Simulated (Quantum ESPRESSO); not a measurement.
# Bands by layer and vacuum level of the (100) face of bcc Ba (4-atom slab), part 5 of 9

Aim: the bands that angle-resolved photoemission would see on the (100) face of bcc Ba (4-atom slab), and the vacuum level.

Quantum ESPRESSO 7.5; DFT, PBE, plane waves, ultrasoft GBRV pseudopotentials, scalar-relativistic (the session's first sound run).

So far. Step 2 (The crystal that the slab is cut from: self-consistent …): The run ends at a pressure of 0.01 GPa. Step 4 (Projected DOS and spectra): At the Fermi level the DOS is 1.20 states/eV a cell, and on the broadened curves Ba 5d holds 77 % of the total there.

## Step 6: Self-consistent run

The self-consistent run comes first.

File scf.in:

```
&control
  calculation = 'scf'
  prefix = 'pes'
  outdir = './tmp'
  pseudo_dir = './pp'
  tprnfor = .true.
/
&system
  ibrav = 0
  nat = 4
  ntyp = 1
  ecutwfc = 40.0
  ecutrho = 200.0
  occupations = 'smearing'
  nbnd = 36
  smearing = 'fd'
  degauss = 0.00367
/
&electrons
  conv_thr = 2.4e-08
  mixing_beta = 0.3
  electron_maxstep = 120
  mixing_mode = 'local-TF'
/
ATOMIC_SPECIES
Ba 137.3270 ba_pbe_v1.uspp.F.UPF
CELL_PARAMETERS angstrom
 5.012999940 0.000000000 0.000000000
 0.000000000 5.012999940 0.000000000
 0.000000000 0.000000000 20.519502120
ATOMIC_POSITIONS crystal
Ba 1.000000000 1.000000000 0.688580550
Ba 0.500000000 0.500000000 0.561076050
Ba 1.000000000 1.000000000 0.438923950
Ba 0.500000000 0.500000000 0.311419450
K_POINTS automatic
8 8 1 0 0 0
```

Launch:

```bash
$ OMP_NUM_THREADS=1 mpirun -n 4 pw.x -nk 4 -in scf.in > scf.out
```

Log:

```text
[banner, memory and clock lines left out]
Program PWSCF v.7.5 starts

          URL

     Message from routine setup:
     using ibrav=0 with symmetry is DISCOURAGED, use correct ibrav instead

     G-vector sticks info

     bravais-lattice index     =            0
     lattice parameter (alat)  =       9.4732  a.u.
     unit-cell volume          =    3479.8363 (a.u.)^3
     number of atoms/cell      =            4
     number of atomic types    =            1
     number of electrons       =        40.00
     number of Kohn-Sham states=           36
     kinetic-energy cutoff     =      40.0000  Ry
     charge density cutoff     =     200.0000  Ry
     scf convergence threshold =      2.4E-08
     mixing beta               =       0.3000
     number of iterations used =            8  local-TF  mixing
     Exchange-correlation= SLA  PW   PBE  PBE
                           (   1   4   3   4   0   0   0)

     celldm(1)=   9.473197  celldm(2)=   0.000000  celldm(3)=   0.000000
     celldm(4)=   0.000000  celldm(5)=   0.000000  celldm(6)=   0.000000

     crystal axes: (cart. coord. in units of alat)
               a(1) = (   1.000000   0.000000   0.000000 )
               a(2) = (   0.000000   1.000000   0.000000 )
               a(3) = (   0.000000   0.000000   4.093258 )

     reciprocal axes: (cart. coord. in units 2 pi/alat)
               b(1) = (  1.000000  0.000000  0.000000 )
               b(2) = (  0.000000  1.000000  0.000000 )
               b(3) = (  0.000000  0.000000  0.244304 )

     PseudoPot. # 1 for Ba read from file:
     ./pp/ba_pbe_v1.uspp.F.UPF
     Pseudo is Ultrasoft + core correction, Zval = 10.0
     Generated by new atomic code, or converted to UPF format
     Using radial grid of  907 points,  7 beta functions with:
                l(1) =   0
                l(2) =   0
                l(3) =   1
                l(4) =   1
                l(5) =   2
                l(6) =   2
                l(7) =   3
     Q(r) pseudized with  6 coefficients,  rinner =    1.700   1.700   1.700
                                                       1.700   1.700   1.700
                                                       1.700

     atomic species   valence    mass     pseudopotential
     Ba               10.00   137.32700     Ba( 1.00)

     16 Sym. Ops., with inversion, found ( 8 have fractional translation)

   Cartesian axes

     site n.     atom                  positions (alat units)
         1        Ba     tau(   1) = (   1.0000000   1.0000000   2.8185378  )
         2        Ba     tau(   2) = (   0.5000000   0.5000000   2.2966290  )
         3        Ba     tau(   3) = (   1.0000000   1.0000000   1.7966290  )
         4        Ba     tau(   4) = (   0.5000000   0.5000000   1.2747202  )

     number of k points=    15  Fermi-Dirac smearing, width (Ry)=  0.0037
                       cart. coord. in units 2pi/alat
        k(    1) = (   0.0000000   0.0000000   0.0000000), wk =   0.0312500
        k(    2) = (   0.0000000   0.1250000   0.0000000), wk =   0.1250000
        k(    3) = (   0.0000000   0.2500000   0.0000000), wk =   0.1250000
        k(    4) = (   0.0000000   0.3750000   0.0000000), wk =   0.1250000
        k(    5) = (   0.0000000  -0.5000000   0.0000000), wk =   0.0625000
        k(    6) = (   0.1250000   0.1250000   0.0000000), wk =   0.1250000
        k(    7) = (   0.1250000   0.2500000   0.0000000), wk =   0.2500000
        k(    8) = (   0.1250000   0.3750000   0.0000000), wk =   0.2500000
        k(    9) = (   0.1250000  -0.5000000   0.0000000), wk =   0.1250000
        k(   10) = (   0.2500000   0.2500000   0.0000000), wk =   0.1250000
        k(   11) = (   0.2500000   0.3750000   0.0000000), wk =   0.2500000
        k(   12) = (   0.2500000  -0.5000000   0.0000000), wk =   0.1250000
        k(   13) = (   0.3750000   0.3750000   0.0000000), wk =   0.1250000
        k(   14) = (   0.3750000  -0.5000000   0.0000000), wk =   0.1250000
        k(   15) = (  -0.5000000  -0.5000000   0.0000000), wk =   0.0312500

     Dense  grid:   166343 G-vectors     FFT dimensions: (  48,  48, 180)

     Smooth grid:   118733 G-vectors     FFT dimensions: (  40,  40, 160)

     Initial potential from superposition of free atoms

     starting charge      39.9400, renormalised to      40.0000

     negative rho (up, down):  3.761E-01 0.000E+00
     Starting wfcs are   52 randomized atomic wfcs

     per-process dynamical memory:   139.4 Mb

     Self-consistent Calculation

     iteration #  1     ecut=    40.00 Ry     beta= 0.30
     Davidson diagonalization with overlap
     ethr =  1.00E-02,  avg # of iterations =  2.0

     negative rho (up, down):  3.691E-01 0.000E+00

     total energy              =    -281.09511362 Ry
     estimated scf accuracy    <       0.71518379 Ry

     iteration #  2     ecut=    40.00 Ry     beta= 0.30
     Davidson diagonalization with overlap
     ethr =  1.79E-03,  avg # of iterations =  1.0

     negative rho (up, down):  3.426E-01 0.000E+00

     total energy              =    -281.00727809 Ry
     estimated scf accuracy    <       0.50517273 Ry

     iteration #  3     ecut=    40.00 Ry     beta= 0.30
     Davidson diagonalization with overlap
     ethr =  1.26E-03,  avg # of iterations =  1.5

     negative rho (up, down):  3.540E-01 0.000E+00

     total energy              =    -281.04549617 Ry
     estimated scf accuracy    <       0.05381257 Ry

     iteration #  4     ecut=    40.00 Ry     beta= 0.30
     Davidson diagonalization with overlap
     ethr =  1.35E-04,  avg # of iterations =  4.1

     negative rho (up, down):  3.533E-01 0.000E+00

     total energy              =    -281.03631981 Ry
     estimated scf accuracy    <       0.06396543 Ry

     iteration #  5     ecut=    40.00 Ry     beta= 0.30
     Davidson diagonalization with overlap
     ethr =  1.35E-04,  avg # of iterations =  6.5

     negative rho (up, down):  3.522E-01 0.000E+00

     total energy              =    -281.04331231 Ry
     estimated scf accuracy    <       0.00735212 Ry

     iteration #  6     ecut=    40.00 Ry     beta= 0.30
     Davidson diagonalization with overlap
     ethr =  1.84E-05,  avg # of iterations =  6.4

     negative rho (up, down):  3.533E-01 0.000E+00

     total energy              =    -281.04093773 Ry
     estimated scf accuracy    <       0.00959692 Ry

     iteration #  7     ecut=    40.00 Ry     beta= 0.30
     Davidson diagonalization with overlap
     ethr =  1.84E-05,  avg # of iterations =  5.5

     negative rho (up, down):  3.526E-01 0.000E+00

     total energy              =    -281.04128124 Ry
     estimated scf accuracy    <       0.00308629 Ry

     iteration #  8     ecut=    40.00 Ry     beta= 0.30
     Davidson diagonalization with overlap
     ethr =  7.72E-06,  avg # of iterations =  4.6

     negative rho (up, down):  3.519E-01 0.000E+00

     total energy              =    -281.04218892 Ry
     estimated scf accuracy    <       0.00055993 Ry

     iteration #  9     ecut=    40.00 Ry     beta= 0.30
     Davidson diagonalization with overlap
     ethr =  1.40E-06,  avg # of iterations =  6.8

     negative rho (up, down):  3.518E-01 0.000E+00

     total energy              =    -281.04227339 Ry
     estimated scf accuracy    <       0.00034105 Ry

     iteration # 10     ecut=    40.00 Ry     beta= 0.30
     Davidson diagonalization with overlap
     ethr =  8.53E-07,  avg # of iterations =  2.1

     negative rho (up, down):  3.528E-01 0.000E+00

     total energy              =    -281.04234304 Ry
     estimated scf accuracy    <       0.00009805 Ry

     iteration # 11     ecut=    40.00 Ry     beta= 0.30
     Davidson diagonalization with overlap
     ethr =  2.45E-07,  avg # of iterations =  6.9

     negative rho (up, down):  3.525E-01 0.000E+00

     total energy              =    -281.04235692 Ry
     estimated scf accuracy    <       0.00001212 Ry

     iteration # 12     ecut=    40.00 Ry     beta= 0.30
     Davidson diagonalization with overlap
     ethr =  3.03E-08,  avg # of iterations =  2.7

     negative rho (up, down):  3.525E-01 0.000E+00

     total energy              =    -281.04235757 Ry
     estimated scf accuracy    <       0.00002607 Ry

     iteration # 13     ecut=    40.00 Ry     beta= 0.30
     Davidson diagonalization with overlap
     ethr =  3.03E-08,  avg # of iterations =  1.8

     negative rho (up, down):  3.524E-01 0.000E+00

     total energy              =    -281.04236095 Ry
     estimated scf accuracy    <       0.00000150 Ry

     iteration # 14     ecut=    40.00 Ry     beta= 0.30
     Davidson diagonalization with overlap
     ethr =  3.75E-09,  avg # of iterations =  1.9

     negative rho (up, down):  3.525E-01 0.000E+00

     total energy              =    -281.04236120 Ry
     estimated scf accuracy    <       0.00000003 Ry

     iteration # 15     ecut=    40.00 Ry     beta= 0.30
     Davidson diagonalization with overlap
     ethr =  7.90E-11,  avg # of iterations =  4.0

     negative rho (up, down):  3.525E-01 0.000E+00

     total energy              =    -281.04236115 Ry
     estimated scf accuracy    <       0.00000006 Ry

     iteration # 16     ecut=    40.00 Ry     beta= 0.30
     Davidson diagonalization with overlap
     ethr =  7.90E-11,  avg # of iterations =  1.9

     negative rho (up, down):  3.525E-01 0.000E+00

     End of self-consistent calculation

          k = 0.0000 0.0000 0.0000 ( 14923 PWs)   bands (ev):

   -27.7587 -27.7587 -27.0162 -26.9789 -12.9496 -12.9454 -12.8456 -12.8456
   -12.8441 -12.8441 -12.2794 -12.2000 -12.2000 -12.1176 -12.0430 -12.0430
    -0.6444   0.0450   0.9770   1.3947   1.4945   1.9595   2.4777   2.5114
     2.8572   3.4519   3.4519   3.4869   3.4869   3.8377   4.0171   4.0171
     4.0446   4.1422   4.1919   4.9018

          k = 0.0000 0.1250 0.0000 ( 14927 PWs)   bands (ev):

   -27.7583 -27.7582 -27.0145 -26.9799 -12.9497 -12.9448 -12.8572 -12.8570
   -12.8438 -12.8425 -12.2789 -12.2229 -12.1941 -12.1033 -12.0520 -12.0488
    -0.5083   0.1549   1.0512   1.4685   1.5762   1.9958   2.4975   2.5290
     2.8182   3.2812   3.3469   3.4203   3.4718   3.7001   3.8171   4.0437
     4.1006   4.3111   4.3852   4.4602

          k = 0.0000 0.2500 0.0000 ( 14889 PWs)   bands (ev):

   -27.7572 -27.7572 -27.0095 -26.9831 -12.9497 -12.9440 -12.8872 -12.8852
   -12.8393 -12.8386 -12.2819 -12.2614 -12.1772 -12.0853 -12.0694 -12.0657
    -0.1259   0.4447   1.1744   1.5735   1.7856   2.1331   2.4181   2.6353
     2.9028   3.0182   3.1177   3.2564   3.4386   3.5708   3.5741   3.8039
     4.2002   4.3183   4.4217   4.4285

          k = 0.0000 0.3750 0.0000 ( 14839 PWs)   bands (ev):

   -27.7562 -27.7562 -27.0026 -26.9883 -12.9490 -12.9447 -12.9154 -12.9133
   -12.8349 -12.8347 -12.2920 -12.2898 -12.1517 -12.0911 -12.0790 -12.0780
     0.4256   0.7975   1.1892   1.4540   1.9979   2.2796   2.4587   2.6690
     2.8281   2.8648   3.0897   3.2630   3.3544   3.4263   3.4588   3.5530
     4.1977   4.3137   4.4495   4.7287

          k = 0.0000-0.5000 0.0000 ( 14800 PWs)   bands (ev):

[...]
4.2781   4.2781   4.6010   4.6010

          k = 0.1250 0.1250 0.0000 ( 14909 PWs)   bands (ev):

[...]
4.2230   4.2756   4.3933   4.4676

          k = 0.1250 0.2500 0.0000 ( 14871 PWs)   bands (ev):

[...]
4.3492   4.4161   4.4561   4.5637

          k = 0.1250 0.3750 0.0000 ( 14860 PWs)   bands (ev):

[...]
4.3465   4.4057   4.6592   4.6744

          k = 0.1250-0.5000 0.0000 ( 14824 PWs)   bands (ev):

[...]
4.3415   4.3415   4.8823   4.8823

          k = 0.2500 0.2500 0.0000 ( 14883 PWs)   bands (ev):

[...]
4.3892   4.6336   4.8223   4.9495

          k = 0.2500 0.3750 0.0000 ( 14858 PWs)   bands (ev):

[...]
4.4498   4.7993   4.9571   5.0523

          k = 0.2500-0.5000 0.0000 ( 14844 PWs)   bands (ev):

[...]
4.6543   4.6543   5.1260   5.1260

          k = 0.3750 0.3750 0.0000 ( 14852 PWs)   bands (ev):

[...]
4.6578   5.1422   5.1929   5.2065

          k = 0.3750-0.5000 0.0000 ( 14838 PWs)   bands (ev):

   -27.7536 -27.7536 -26.9926 -26.9926 -12.9311 -12.9311 -12.9189 -12.9189
   -12.9047 -12.9047 -12.2979 -12.2979 -12.1853 -12.1853 -12.0738 -12.0738
     1.2711   1.2711   1.8908   1.8908   2.1144   2.1144   2.3496   2.3496
     2.5541   2.5541   3.1015   3.1015   3.3176   3.3176   3.9573   3.9573
     5.0256   5.0256   5.1739   5.1739

          k =-0.5000-0.5000 0.0000 ( 14812 PWs)   bands (ev):

   -27.7532 -27.7532 -26.9922 -26.9922 -12.9273 -12.9273 -12.9197 -12.9197
   -12.9159 -12.9159 -12.2993 -12.2993 -12.1911 -12.1911 -12.0763 -12.0763
     1.2495   1.2495   1.8869   1.8869   2.2044   2.2044   2.2940   2.2940
     2.6426   2.6426   3.3389   3.3389   3.4331   3.4331   3.9863   3.9863
     5.1687   5.1687   5.4236   5.4239

     the Fermi energy is     1.8271 ev

!    total energy              =    -281.04236120 Ry
     estimated scf accuracy    <          2.2E-09 Ry
     smearing contrib. (-TS)   =      -0.00371345 Ry
     internal energy E=F+TS    =    -281.03864774 Ry

     The total energy is F=E-TS. E is the sum of the following terms:
     one-electron contribution =    -428.69084765 Ry
     hartree contribution      =     216.44753897 Ry
     xc contribution           =    -110.23942160 Ry
     ewald contribution        =      41.44408253 Ry

     convergence has been achieved in  16 iterations

     negative rho (up, down):  3.525E-01 0.000E+00

     Forces acting on atoms (cartesian axes, Ry/au):

     atom    1 type  1   force =     0.00000000    0.00000000    0.00041101
     atom    2 type  1   force =     0.00000000    0.00000000   -0.00446097
     atom    3 type  1   force =     0.00000000    0.00000000    0.00446097
     atom    4 type  1   force =     0.00000000    0.00000000   -0.00041101

     Total force =     0.006335     Total SCF correction =     0.000109

     XML data file, charge density, pseudopotentials, collected wavefunctions

                                        0.00s GPU  (     292 calls)
```

Elapsed: 59 s, on 4 MPI ranks of Intel Xeon 6975P-C (Granite Rapids), shared host.

This step gave:

| Item | Value |
| --- | --- |
| free energy | -3823.7761 eV |
| Fermi energy | 1.827 eV |

## Step 7: Planar potential and vacuum level

pp.x writes the bare plus Hartree potential and average.x takes its planar mean, whose flat part in the vacuum is the vacuum level.

File pp.in:

```
&inputpp
  prefix = 'pes'
  outdir = './tmp'
  filplot = 'v.dat'
  plot_num = 11
/
```

File average.in:

```
1
v.dat
1.0
400
3
3.779
```

Launch:

```bash
$ OMP_NUM_THREADS=1 pp.x -in pp.in > pp.out
$ OMP_NUM_THREADS=1 average.x < average.in > average.out
```

Log:

```text
[banner, memory and clock lines left out]
Program POST-PROC v.7.5 starts

          URL

     ./tmp/pes.save/

     IMPORTANT: XC functional enforced from input :
     Exchange-correlation= PBE
                           (   1   4   3   4   0   0   0)
     Any further DFT definition will be discarded
     Please, verify this is what you really want

     G-vector sticks info

     negative rho (up, down):  3.525E-01 0.000E+00

     Calling punch_plot, plot_num =  11
     Writing data to file  v.dat
     Message from routine chdens:
     namelist plot not found or invalid, exiting
```

Wall time 4.7 s (1 MPI rank).

Numbers from this step:

- work function, upper face: 2.335 eV
- work function, lower face: 2.335 eV

From the Fermi level. Table of planar mean, electrostatic potential by z:

```
z (Å)  planar mean, electrostatic potential (eV)
  0.0                                       2.33
  0.5                                       2.33
  1.0                                       2.33
  1.5                                       2.33
  2.0                                       2.32
  2.5                                       2.31
  3.0                                       2.27
  3.5                                       2.19
  4.0                                       2.01
  4.5                                       1.63
  5.0                                      0.809
  5.5                                      -1.11
  6.0                                      -3.32
  6.5                                      -3.76
  7.0                                      -2.63
  7.5                                     -0.622
  8.0                                     -0.708
  8.5                                      -2.52
  9.0                                      -3.26
  9.5                                      -2.70
 10.0                                     -0.982
 10.5                                     -0.932
 11.0                                      -2.65
 11.5                                      -3.26
 12.0                                      -2.58
 12.5                                     -0.765
 13.0                                     -0.574
 13.5                                      -2.55
 14.0                                      -3.75
 14.5                                      -3.37
 15.0                                      -1.21
 15.5                                      0.761
 16.0                                       1.61
 16.5                                       2.00
 17.0                                       2.19
 17.5                                       2.27
 18.0                                       2.31
 18.5                                       2.32
 19.0                                       2.33
 19.5                                       2.33
 20.0                                       2.33
```

(Continued in part 6 of 9.)

[Logs are printed without paths, hosts, clocks, repeated set-up lines and the standing remarks that a program may print on its own settings, such as how far it seeks lower states.]

[Hosts, paths, dates, database ids (printed as entryN), source tags and the programs' standing remarks are cut or masked in the printed files.]

[Maps of the electrostatic potential energy from the unnamed code leave out the sawtooth potential of an applied field or a dipole correction, so their vacuum need not be flat; work functions include it.]
